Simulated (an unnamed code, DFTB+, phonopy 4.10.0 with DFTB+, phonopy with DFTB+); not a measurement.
# CoSi2 (Fm-3m): cheap methods against DFT phonons, part 3 of 3

Aim: how near do cheap force models come to DFT for the phonons of CoSi2 (Fm-3m)?

unnamed code; DFT PBE, scalar-relativistic, plane waves, PAW (first level; the others are named where they enter).

So far, highest frequency (cm⁻¹): step 7 (force constants by phonopy, DFTB+ GFN1-xTB) 469.

The database entry behind the starting cell differs from later determinations by our own check (0.1 to 0.3 % short, probably kX units), so it need not match the best structure at ambient conditions.

**11. From forces to phonons, DFTB+ GFN1-xTB (own cell)**

Level of this step: GFN1-xTB tight binding, periodic (phonopy 4.10.0 with DFTB+).

Contents of phonons.py:

```python
import numpy as np
import phonopy

ph = phonopy.load('phonopy_disp.yaml', produce_fc=False, is_nac=False)
f = np.load('forces.npy')
ph.forces = f - f.mean(axis=1, keepdims=True)
ph.produce_force_constants()
ph.symmetrize_force_constants()
ph.run_mesh([3, 3, 3], is_gamma_center=True)
m = ph.get_mesh_dict()
for q, w, x in zip(m['qpoints'], m['weights'], m['frequencies']):
    print('q', np.round(q, 4), 'weight', w, 'THz', np.round(x, 3))
ph.run_mesh([15, 15, 15], is_gamma_center=True)
ph.run_thermal_properties(temperatures=[100, 300], cutoff_frequency=0.05)
for t, F, S, C in zip(*ph.thermal_properties.thermal_properties):
    print(f'T {t:.0f} K  F {F:.3f} kJ/mol  S {S:.3f} J/K/mol  Cv {C:.3f} J/K/mol')
```

Launch:

```sh
$ python phonons.py
```

What it wrote:

```text
<dir> DeprecationWarning: get_mesh_dict() is deprecated. Use the mesh property to access the Mesh result object; its qpoints, weights, frequencies, eigenvectors, and group_velocities attributes replace the dict keys.
  m = ph.get_mesh_dict()
q [0. 0. 0.] weight 1 THz [-0.     0.     0.     9.197  9.197  9.197  9.859  9.859  9.859]
q [0.3333 0.     0.    ] weight 8 THz [ 2.278  2.278  5.485  8.835  8.835  8.975 10.789 10.789 10.928]
q [0.3333 0.3333 0.    ] weight 6 THz [ 2.961  2.961  6.453  7.782  7.782  8.605 10.56  11.289 11.289]
q [-0.3333  0.3333  0.    ] weight 12 THz [ 2.959  4.867  5.325  7.827  8.399 10.053 10.288 11.013 11.281]
T 100 K  F 13.418 kJ/mol  S 17.601 J/K/mol  Cv 29.352 J/K/mol
T 300 K  F 4.156 kJ/mol  S 71.753 J/K/mol  Cv 64.852 J/K/mol
```

Numbers from this step:

* mean frequency: 260.5 cm⁻¹
* Debye temperature (second moment): 519 K
* logarithmic mean frequency: 233.1 cm⁻¹
* highest optical zone-centre mode (no LO-TO term): 328.9 cm⁻¹
* lowest optical zone-centre mode: 306.8 cm⁻¹
* lowest mode on the q mesh (acoustic ones at the zone centre apart): 76 cm⁻¹
* zero-point energy per atom: 48.45 meV
* heat capacity at 300 K: 21.62 J/(mol atoms K)
* vibrational entropy at 300 K: 23.93 J/(mol atoms K)

No LO-TO term; unit eigenvectors of the mass-weighted matrix. The modes at Γ (shares of kinetic energy by element, %):

```tsv
mode	frequency (cm⁻¹)	symmetry	Co %	Si %
1	0.0	T1u	51	49
2	0.0	T1u	51	49
3	0.0	T1u	51	49
4	306.8	T2g	0	100
5	306.8	T2g	0	100
6	306.8	T2g	0	100
7	328.9	T1u	49	51
8	328.9	T1u	49	51
9	328.9	T1u	49	51
```

Displacements in mode 4 (306.8 cm⁻¹), the largest set to 1:
```
Co1  0.00  0.00  0.00
Si2  0.08 -1.00  0.75
Si3 -0.08  1.00 -0.75
```

Displacements in mode 7 (328.9 cm⁻¹), the largest set to 1:
```
Co1  0.00  0.95 -0.72
Si2  0.00 -1.00  0.75
Si3  0.00 -1.00  0.75
```

Frequencies (cm⁻¹) at each irreducible wavevector; negative means imaginary. Frequencies by wavevector:

```tsv
q (fractions)	star	mode 1	mode 2	mode 3	mode 4	mode 5	mode 6	mode 7	mode 8	mode 9
0 0 0	1	0	0	0	306.8	306.8	306.8	328.9	328.9	328.9
0.3333 0 0	8	76	76	183	294.7	294.7	299.4	359.9	359.9	364.5
0.3333 0.3333 0	6	98.77	98.77	215.2	259.6	259.6	287	352.2	376.6	376.6
-0.3333 0.3333 0	12	98.71	162.3	177.6	261.1	280.1	335.3	343.2	367.4	376.3
```

Phonopy, no LO-TO term. The phonon branches at the labelled points (cm⁻¹):

```tsv
point	branch 1	branch 2	branch 3	branch 4	branch 5	branch 6	branch 7	branch 8	branch 9
Γ	0	0	0	307	307	307	329	329	329
halfway	80	80	179	267	267	300	352	367	367
X	113	113	250	254	254	266	339	386	386
halfway	111	125	223	258	265	284	340	382	384
U	104	148	196	262	270	317	343	374	381
jump to K	104	148	196	262	270	317	343	374	381
halfway	75	99	165	266	300	307	350	362	368
Γ	0	0	0	307	307	307	329	329	329
halfway	64	64	156	284	296	296	352	352	364
L	84	84	204	296	296	341	342	366	366
halfway	95	135	191	272	283	339	348	361	374
W	108	174	174	256	267	343	350	350	383
halfway	111	133	213	255	267	301	341	378	384
X	113	113	250	254	254	266	339	386	386
```

The phonon branches as a text plot (rows in cm⁻¹):

```
    377 |       *************                        ************
    361 |    ****         *********       ***************  **
    345 |  ***** *************  *****   *****    ****************
    329 |***              ** **    ******                   *
    313 |*****           *     *********       **            *
    297 | **  ***       *    ***** **** *************         *
    281 |   **   **    *  ***     **     ****       ****       *
    265 |     **** ***************                    ***********
    249 |         ******                                  *******
    233 |         **  **                                       *
    217 |        *      *                                     *
    201 |       *        *                      ******      **
    185 |      *          **                  **      ***  *
    169 |                   *****            *          ****
    153 |     *           ** *   *          *          *    *
    137 |    *          **    *   *        *          *      *
    120 |            ***       *          *          *        ***
    104 |   *    ****  *****    *  *                *  ********
     88 |      **           **** *       *      *******
     72 |  *  *                 **  *       ****
     56 |    *                    *     *  *
     40 | * *                      * **  **
     24 |  *                        *   *
      8 |**                          ***
         Γ           X  U|K            Γ         L        W     X
```

Phonopy on the run's constants, 17x17x17 mesh, Gaussian sigma 3.0 cm-1. Phonon density of states against wavenumber; read off at these points; values in 1/cm⁻¹/cell:

```tsv
wavenumber (cm⁻¹)	Co	Si
-10.0	0	0
0.0	3.8e-5	3.8e-5
10.0	1.3e-5	1.3e-5
20.0	3.2e-4	3.0e-4
30.0	7.3e-4	6.6e-4
40.0	9.0e-4	7.8e-4
50.0	0.00202	0.00167
60.0	0.00383	0.00295
70.0	0.00586	0.00413
80.0	0.0132	0.00833
90.0	0.0233	0.0131
100.0	0.0245	0.0128
102.7	0.0248	0.0128
110.0	0.0183	0.00928
120.0	0.00973	0.00502
130.0	0.00917	0.00456
140.0	0.00788	0.00380
150.0	0.00764	0.00355
160.0	0.00684	0.00309
170.0	0.00659	0.00282
180.0	0.0146	0.00608
190.0	0.0214	0.00894
200.0	0.0123	0.00534
210.0	0.00452	0.00209
220.0	0.00222	0.00111
230.0	9.5e-4	4.7e-4
240.0	4.2e-4	1.7e-4
250.0	1.5e-4	0.00264
260.0	8.1e-4	0.0446
267.9	0.00173	0.0538
270.0	0.00186	0.0528
280.0	0.00207	0.0466
290.0	0.00167	0.0438
300.0	0.00171	0.0319
310.0	0.00180	0.0226
320.0	0.00178	0.0120
330.0	0.00282	0.0152
340.0	0.00506	0.0307
350.0	0.0151	0.0467
360.0	0.0247	0.0565
364.9	0.0306	0.0677
370.0	0.0248	0.0540
380.0	0.0161	0.0347
390.0	7.5e-4	0.00166
400.0	0	0
```

Harmonic thermodynamic functions per atom, summed over the density of states scaled to three modes an atom; melting is ignored. Thermodynamic functions:

```tsv
T (K)	F_vib (meV/atom)	S (J/mol-atom/K)	C_V (J/mol-atom/K)
0	48.45	0	0
50	48.22	1.578	3.46
100	46.35	5.877	9.787
200	35.07	15.76	18.4
300	14.33	23.93	21.62
400	-13.93	30.36	22.98
500	-48.18	35.57	23.66
600	-87.36	39.92	24.04
700	-130.7	43.64	24.27
800	-177.7	46.89	24.43
900	-227.8	49.78	24.53
1000	-280.8	52.37	24.61
```

The highest mode goes from 384.3 cm⁻¹ in the first level to 385.5 cm⁻¹, in a cell 7.4 % larger.

**12. Side by side: unnamed-code PBE and DFTB+ GFN1-xTB (own cell)**

Modes are paired by rank here, not by symmetry.

Numbers from this step:

```yaml
root_mean_square_difference: 26.99 cm⁻¹
largest_difference: 62.41 cm⁻¹
root_mean_square_difference_on_the_path: 30.9 cm⁻¹
largest_difference_on_the_path: 85.3 cm⁻¹
```

The 12 of 33 modes that differ most. Frequencies side by side:

```tsv
q (reciprocal lattice)	mode	unnamed-code PBE (cm⁻¹)	DFTB+ GFN1-xTB (own cell) (cm⁻¹)
0 0 0	4	330.9	306.8
0 0 0	5	330.9	306.8
0 0 0	6	330.9	306.8
0 0 0.3333	1	99.56	76
0 0 0.3333	2	99.56	76
0 0 0.3333	3	234.9	183
0 0.3333 0.3333	1	149.8	98.77
0 0.3333 0.3333	2	149.8	98.77
0 0.3333 0.3333	3	245	215.2
0 0.3333 -0.3333	1	146.7	98.71
0 0.3333 -0.3333	2	224	162.3
0 0.3333 -0.3333	3	240	177.6
```

Lines: unnamed-code PBE. The phonon branches at the labelled points (cm⁻¹):

```tsv
point	branch 1	branch 2	branch 3	branch 4	branch 5	branch 6	branch 7	branch 8	branch 9
Γ	0	0	0	331	331	331	332	332	332
halfway	118	118	201	290	290	303	362	362	364
X	183	183	262	272	272	285	376	378	378
halfway	177	198	261	263	274	296	373	376	379
U	161	227	243	261	282	314	367	371	378
K	161	227	243	261	282	314	367	371	378
halfway	97	132	204	282	317	322	342	348	373
Γ	0	0	0	331	331	331	332	332	332
halfway	85	85	188	305	311	311	347	347	362
L	109	109	280	306	306	332	344	354	354
halfway	140	175	266	275	290	337	344	370	370
W	194	229	229	257	273	342	342	371	384
halfway	188	198	258	260	272	306	369	373	382
X	183	183	262	272	272	285	376	378	378
```

The same for DFTB+ GFN1-xTB (own cell):

```tsv
point	branch 1	branch 2	branch 3	branch 4	branch 5	branch 6	branch 7	branch 8	branch 9
Γ	0	0	0	307	307	307	329	329	329
X	113	113	250	254	254	266	339	386	386
U	104	148	196	262	270	317	343	374	381
K	104	148	196	262	270	317	343	374	381
Γ	0	0	0	307	307	307	329	329	329
L	84	84	204	296	296	341	342	366	366
W	108	174	174	256	267	343	350	350	383
X	113	113	250	254	254	266	339	386	386
```

The first set of phonon branches as a text plot (rows in cm⁻¹):

```
    377 |       *****************                     ***********
    361 |    *****       *****   ***      ************      **
    345 | ****               ********** ********************
    329 |****             **** **********        *** **    **
    313 |  ****          *    *******   ***********          *
    297 |    ****      **   **    *         *     *****       **
    281 |       ************   ***               *********      *
    265 |         *************                 *    ************
    249 |        *      **  **                 *       **   **
    233 |                 **  *               *          ***
    217 |       *        *  *  *             *          ** **
    201 |      *       **    *  *                      *  ** **
    185 |           ****         *          *            *  *****
    169 |     *   **    **    *                       * *
    153 |        *        **   *  *        *         * *
    137 |    *  *           **  *         *         ***
    120 |      *              *    *               **
    104 |   * *                ***       *    *****
     88 |    *                   ** *       **
     72 |  *                      **    *  *
     56 |   *                      *     **
     40 | **                        *** *
     24 | *                          **
      8 |*                             *
         Γ           X   K             Γ         L        W     X
```

Differences on the mesh leave out the acoustic modes at Γ and count each listed wavevector once.

The largest difference on the solved modes is 62.4 cm⁻¹, 16 % of the first level's highest frequency, between 240 and 178 cm⁻¹ as paired by rank.

**13. Relaxing the cell, DFTB+ GFN2-xTB**

A level has its own equilibrium cell, which is sought here; levels that aren't relaxed below take the first one's cell. Extended tight binding keeps a minimal basis and fitted matrix elements, to save cost against DFT; its parameters were fitted to molecules.

This step: GFN2-xTB tight binding, periodic (DFTB+ 25.1).

Contents of relax.py:

```python
import os
import numpy as np
from ase.io import read, write
from ase.units import Rydberg
from ase.calculators.dftb import Dftb
from ase.constraints import FixSymmetry
from ase.optimize import BFGS
from ase.filters import FrechetCellFilter

def calculator(label):
    return Dftb(label=label, directory=label, kpts={'size': (12, 12, 12), 'gamma': True}, Hamiltonian_='xTB', Hamiltonian_Method='GFN2-xTB', Hamiltonian_SCCTolerance=1e-8, Hamiltonian_MaxSCCIterations=200, Hamiltonian_Filling='Fermi { Temperature [K] = 1160 }', Hamiltonian_Mixer='Broyden { MixingParameter = 0.1 }')

atoms = read('POSCAR')
atoms.set_constraint(FixSymmetry(atoms))
atoms.calc = calculator('relax')
opt = BFGS(FrechetCellFilter(atoms), trajectory='relax.traj')
if not opt.run(fmax=0.002, steps=60):
    raise RuntimeError('relaxation not converged')
print('cell', atoms.cell.cellpar().round(4), 'volume per atom', round(atoms.get_volume() / len(atoms), 4))
atoms.set_constraint()
if not os.environ.get('OMPI_COMM_WORLD_RANK', '0').strip('0'):
    write('POSCAR_relaxed', atoms, format='vasp', direct=True, parallel=False)
```

Contents of POSCAR:

```
Co Si
 1.0000000000000000
    -2.6798197573339388    0.0000000000000000    2.6798197573339388
     0.0000000000000000    2.6798197573339388    2.6798197573339388
    -2.6798197573339388    2.6798197573339388    0.0000000000000000
 Co  Si 
   1   2
Direct
  0.0000000000000000 -0.0000000000000000 -0.0000000000000000
  0.7500000000000001  0.7500000000000001  0.7500000000000001
  0.2500000000000000  0.2500000000000000  0.2500000000000000
```

Launch:

```sh
$ OMP_NUM_THREADS=2 python relax.py
```

What it wrote:

```text
Note: The following floating-point exceptions are signalling: IEEE_INVALID_FLAG IEEE_DIVIDE_BY_ZERO IEEE_OVERFLOW_FLAG IEEE_UNDERFLOW_FLAG IEEE_DENORMAL
ERROR STOP
      [clock times left out]
Step          Energy          fmax
BFGS:    0     -194.826706        1.817329
BFGS:    1     -194.949186        1.472201
ase.calculators.calculator.CalculationFailed: Calculator "dftb" failed with command "dftb+ > relax.out" failed in <dir> with error code 1
```

Hardware: 2 threads of AMD EPYC 9R45, shared host.

The run stopped without converging: “ase.calculators.calculator.CalculationFailed”.

The self-consistent cycle didn't settle within its iterations, so this level gives no phonons.

**14. The ladder**

Results are set side by side.

No LO-TO term in any row; the CPU times of displaced-cell rows hold their relaxation where they had one. Ladder, by row:

```tsv
level	volume (Å³/atom)	highest (cm⁻¹)	mean of the real modes (cm⁻¹)	deepest imaginary point, path included (cm⁻¹; 0: none)	zero-point energy (eV/cell)	CPU time (s)
unnamed-code PBE	12.83	384.3	278.6	0	0.1554	158.4
DFTB+ GFN1-xTB	12.83	468.9	311.6	0	0.1739	-
DFTB+ GFN1-xTB (own cell)	13.78	385.5	260.5	0	0.1454	-
```

The highest mode spans 384.3 to 468.9 cm⁻¹ over the rows.

**15. What came out**

| Property | Result |
| --- | --- |
| space group after relaxation | Fm-3m |
| volume per atom | 12.8 Å³ |
| highest optical zone-centre mode (no LO-TO term) (first level) | 331.8 cm⁻¹ |
| lowest mode on the q mesh (acoustic ones at the zone centre apart) (first level) | 99.6 cm⁻¹ |
| zero-point energy per atom (first level) | 51.8 meV |
| heat capacity at 300 K (first level) | 21.3 J/(mol atoms K) |
| highest frequency, unnamed-code PBE | 384.3 cm⁻¹ |
| highest frequency, DFTB+ GFN1-xTB | 468.9 cm⁻¹ |
| highest frequency, DFTB+ GFN1-xTB (own cell) | 385.5 cm⁻¹ |

In words: In the first level's cell, DFTB+ GFN1-xTB misses unnamed-code PBE by 14 % of its highest frequency (root mean square). Each in its own relaxed cell, DFTB+ GFN1-xTB misses unnamed-code PBE by 7.0 % of its highest frequency (root mean square). With unnamed-code PBE, CoSi2 is stable on the wavevectors solved, and its spectrum reaches 384 cm⁻¹. Where modes are paired by rank, a crossing of modes can hide larger changes than these shares show. No phonons were obtained from DFTB+ GFN2-xTB. Fitted and semiempirical models are trusted only near the systems that they were fitted to. These are harmonic frequencies at zero temperature: anharmonic shifts and linewidths and thermal expansion are left out. In a metal the frequencies hang on the k mesh and the smearing, most of all near Kohn anomalies. The runs are without spin polarisation, although the cell has an odd electron count or an open d or f shell, so a magnetic state was not tested.

[Host names and launcher messages were left out of these logs when they were recorded.]

[Logs are printed without paths, hosts, clocks, repeated set-up lines and the standing remarks that a program may print on its own settings, such as how far it seeks lower states.]

[Hosts, paths, dates, database ids (printed as entryN), source tags and the programs' standing remarks are cut or masked in the printed files.]
